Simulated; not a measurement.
# Collinear magnetic orders of GdZnPO, part 2 of 2

Does GdZnPO prefer parallel or opposed moments?

Plane-wave spin-polarised DFT; first run at PBEsol with U = 6 eV on Gd f; each input names its own settings.

So far. Step 2 (Order 1, typed as ferro ++): The run ends ferromagnetic, with moments up to 6.86 μB. Step 3 (Start 2: antiferro +−): The run ends antiferromagnetic, with moments up to 6.86 μB, 0.340 meV an atom below the first run in free energy.

In doubt: couplings from runs with rigid moments are approximate, which bears on exchange couplings and what follows from them.

## Step 4: Order 3, typed as antiferro q=(0,0,1/2) +−+−

Level of this step: PBEsol with U = 6 eV on Gd f; plane-wave spin-polarised DFT, collinear, default PAW files, self-consistent single point.

Wavevectors q are in fractions of the reciprocal vectors of the first cell as typed.

This order needs a doubled cell of 16 atoms.

File input.yaml:

```yaml
crystal:
  lattice:
    - [1.9677440335, 1.1360775474, 10.2175061798]
    - [-1.9677440335, 1.1360775474, 10.2175061798]
    - [0.0, -4.5443101898, 20.4350123596]
  atoms:
    - { symbol: Gd, position: [0.380382, 0.380382, 0.190191], spin: 7.0 }
    - { symbol: Gd, position: [0.380382, 0.380382, 0.690191], spin: -7.0 }
    - { symbol: Gd, position: [0.619618, 0.619618, 0.309809], spin: 7.0 }
    - { symbol: Gd, position: [0.619618, 0.619618, 0.809809], spin: -7.0 }
    - { symbol: Zn, position: [0.803722, 0.803722, 0.401861] }
    - { symbol: Zn, position: [0.803722, 0.803722, 0.901861] }
    - { symbol: Zn, position: [0.196278, 0.196278, 0.098139] }
    - { symbol: Zn, position: [0.196278, 0.196278, 0.598139] }
    - { symbol: P, position: [0.112484, 0.112484, 0.056242] }
    - { symbol: P, position: [0.112484, 0.112484, 0.556242] }
    - { symbol: P, position: [0.887516, 0.887516, 0.443758] }
    - { symbol: P, position: [0.887516, 0.887516, 0.943758] }
    - { symbol: O, position: [0.694708, 0.694708, 0.347354] }
    - { symbol: O, position: [0.694708, 0.694708, 0.847354] }
    - { symbol: O, position: [0.305292, 0.305292, 0.152646] }
    - { symbol: O, position: [0.305292, 0.305292, 0.652646] }
magnetization:
  spin_polarized: true
kpoints:
  mp_grid: { grid: [10, 10, 5] }
hamiltonian:
  xc: pbesol
  hubbard:
    sites: [{ species: Gd, l: f, u_eff: 6.0 }]
    projectors: ortho-atomic
scf:
  occupations: { method: fermi_dirac, width: 0.1 }
checkpoint:
  write: ground.run
  compress: false
  write_wavefunctions: false
  write_every: 100000
```

Run with:

```bash
$ dft run input.yaml --threads 4 --pin off --max-ram 8192MiB --backend cpu --events-out ev --progress --plain --runs-dir out
```

Numbers of over 12 decimals in the logs are rounded to 6 here.

The log of the run:

```text
Engine: dft, aarch64-unknown-linux-gnu
Pseudopotentials: kind: paw
Pseudopotential: Gd, paw, valence charge 18, recommended cutoff 420 eV (normal), Gd.paw
Pseudopotential: Zn, paw, valence charge 12, recommended cutoff 420 eV (normal), Zn.paw
Pseudopotential: P, paw, valence charge 5, recommended cutoff 420 eV (normal), P.paw
Pseudopotential: O, paw, valence charge 6, recommended cutoff 420 eV (normal), O.paw
Functional definition: PBEsol
  exchange = pbesol_x
  correlation = pbesol_c
Crystal: 16 atoms, lattice volume = 274.096 Å³
[...]
SCF iter   6: F=—  HF=-55257.957112 eV  |F-HF|=—  |Δ(HF+E_count)|=   3.98e-2  Δρ=2.28e-3 (↑2.28e-3 ↓2.28e-3)  dr2=4.52e-2  dr2_m=4.45e-4  M=-0.000 μB ∫|m|=28.500 μB  β_m=0.59  ethr=2.00e-4  ⟨swp⟩=4.6  Hψ=62226  notcnv=0  defer=19
SCF iter   7: F=—  HF=-55257.938552 eV  |F-HF|=—  |Δ(HF+E_count)|=   1.86e-2  Δρ=6.48e-4 (↑6.48e-4 ↓6.48e-4)  dr2=4.15e-3  dr2_m=3.16e-5  M=-0.000 μB ∫|m|=28.502 μB  β_m=0.68  ethr=2.75e-5  ⟨swp⟩=2.1  Hψ=57728  notcnv=0
SCF iter   8: F=—  HF=-55257.940389 eV  |F-HF|=—  |Δ(HF+E_count)|=   1.84e-3  Δρ=2.70e-4 (↑2.70e-4 ↓2.70e-4)  dr2=1.03e-3  dr2_m=2.25e-5  M=0.000 μB ∫|m|=28.501 μB  β_m=0.84  ethr=2.53e-6  ⟨swp⟩=2.0  Hψ=61953  notcnv=0
```

Elapsed: 6.5 min, on 4 threads of Arm Neoverse V1, shared host; peak memory 6.1 GiB.

Residual by cycle:

cycle, log10 residual and a bar from the least value:
```
        1        2.0 ##############################
        2        1.4 ##########################
        3        1.1 ########################
        4        0.1 ##################
        5       -0.5 ###############
        6       -1.3 ##########
        7       -2.4 ####
        8       -3.0
```

The run was cut off at its time limit.

After 8 cycles the residual stands at 0.0010.

## Step 5: Run 4 (antiferro q=(0,0,1/2) +−−+)

The cell is doubled to 16 atoms to hold this order.

Changes to input.yaml since step 4:

```diff
@@ -8,4 +8,4 @@
     - { symbol: Gd, position: [0.380382, 0.380382, 0.690191], spin: -7.0 }
-    - { symbol: Gd, position: [0.619618, 0.619618, 0.309809], spin: 7.0 }
-    - { symbol: Gd, position: [0.619618, 0.619618, 0.809809], spin: -7.0 }
+    - { symbol: Gd, position: [0.619618, 0.619618, 0.309809], spin: -7.0 }
+    - { symbol: Gd, position: [0.619618, 0.619618, 0.809809], spin: 7.0 }
     - { symbol: Zn, position: [0.803722, 0.803722, 0.401861] }
```

The log of the run:

```text
Engine: dft, aarch64-unknown-linux-gnu
Pseudopotentials: kind: paw
Pseudopotential: Gd, paw, valence charge 18, recommended cutoff 420 eV (normal), Gd.paw
Pseudopotential: Zn, paw, valence charge 12, recommended cutoff 420 eV (normal), Zn.paw
Pseudopotential: P, paw, valence charge 5, recommended cutoff 420 eV (normal), P.paw
Pseudopotential: O, paw, valence charge 6, recommended cutoff 420 eV (normal), O.paw
Functional definition: PBEsol
  exchange = pbesol_x
  correlation = pbesol_c
Crystal: 16 atoms, lattice volume = 274.096 Å³
[...]
SCF iter   6: F=—  HF=-55257.958276 eV  |F-HF|=—  |Δ(HF+E_count)|=   3.95e-2  Δρ=2.28e-3 (↑2.28e-3 ↓2.28e-3)  dr2=4.52e-2  dr2_m=4.43e-4  M=-0.000 μB ∫|m|=28.472 μB  β_m=0.59  ethr=1.98e-4  ⟨swp⟩=5.0  Hψ=63513  notcnv=0  defer=38
SCF iter   7: F=—  HF=-55257.939645 eV  |F-HF|=—  |Δ(HF+E_count)|=   1.86e-2  Δρ=6.45e-4 (↑6.45e-4 ↓6.45e-4)  dr2=4.12e-3  dr2_m=2.99e-5  M=-0.000 μB ∫|m|=28.474 μB  β_m=0.68  ethr=2.75e-5  ⟨swp⟩=2.3  Hψ=58211  notcnv=0  defer=9
SCF iter   8: F=—  HF=-55257.941506 eV  |F-HF|=—  |Δ(HF+E_count)|=   1.86e-3  Δρ=2.70e-4 (↑2.70e-4 ↓2.70e-4)  dr2=1.03e-3  dr2_m=2.27e-5  M=-0.000 μB ∫|m|=28.473 μB  β_m=0.84  ethr=2.51e-6  ⟨swp⟩=2.2  Hψ=62004  notcnv=0  defer=4
```

Wall time 6.5 min (4 threads); peak memory 6.1 GiB.

Residual by cycle:

cycle, log10 residual and a bar from the least value:
```
        1        2.0 ##############################
        2        1.4 ##########################
        3        1.1 ########################
        4        0.1 ##################
        5       -0.5 ###############
        6       -1.3 ##########
        7       -2.4 ####
        8       -3.0
```

The run was cut off at its time limit.

After 8 cycles the residual stands at 0.0010.

## Step 6: Ranking

Lowest of the starts tried; no proof of the ground state. Ranking, by row:

```
 typed order        final state  order kept  energy over the lowest (meV an atom)  energy (meV a magnetic atom)  largest moment (μB)  net moment (μB a cell)  atoms
antiferro +-  antiferromagnetic         yes                                     0                             0                 6.86                       0      8
    ferro ++      ferromagnetic         yes                                  0.34                         1.361                6.859                      14      8
```

## Step 7: Results

* lowest state found: antiferromagnetic (typed antiferro +−)
* largest site moment in that state: 6.86 μB
* net moment a cell in that state: 0 μB
* next state: ferromagnetic, 1.36 meV a magnetic atom higher

In words: Of the runs that finished, the antiferromagnetic state from the start «antiferro +−» lies lowest, with moments up to 6.86 μB, 1.4 meV a magnetic atom below the next, a ferromagnetic state. The two lowest states lie so close that the mesh, the functional or spin–orbit coupling could swap them. The moments on Gd change by no more than 1 % between the orders, so they keep their size. A coupling run on the lowest state with moments reads a negative rotation (-1.1 meV a cell at q = (0.08, 0.42, -0.17) of its cell, a point of a coarse mesh), so another order, collinear or not, may lie lower; for orders in the ranking the self-consistent energies outweigh this reading. Not in the ranking, since the run did not finish: «antiferro q=(0,0,1/2) +−+−» and «antiferro q=(0,0,1/2) +−−+».

What this leaves open: Only 2 distinct end states were reached, which is no proof of the ground state: further patterns and wavevectors are not in the ranking. The cell is a computed entry of a database, at its computed volume; whether it is the phase that this substance takes at low temperature was not checked, so the results belong to this structure alone. The 4f shell is half filled, so it carries no orbital moment to first order.

[Logs and program files are shortened in this print: banners, set-up blocks, solver, clock and traceback lines can be left out without a mark of their own.]

[Logs are printed without paths, hosts, clocks, repeated set-up lines and the standing remarks that a program may print on its own settings, such as how far it seeks lower states.]

[Hosts, paths, dates, database ids (printed as entryN), source tags and the programs' standing remarks are cut or masked in the printed files.]

[Where a cell is said to come from a database of computed structures, the database is the Materials Project.]
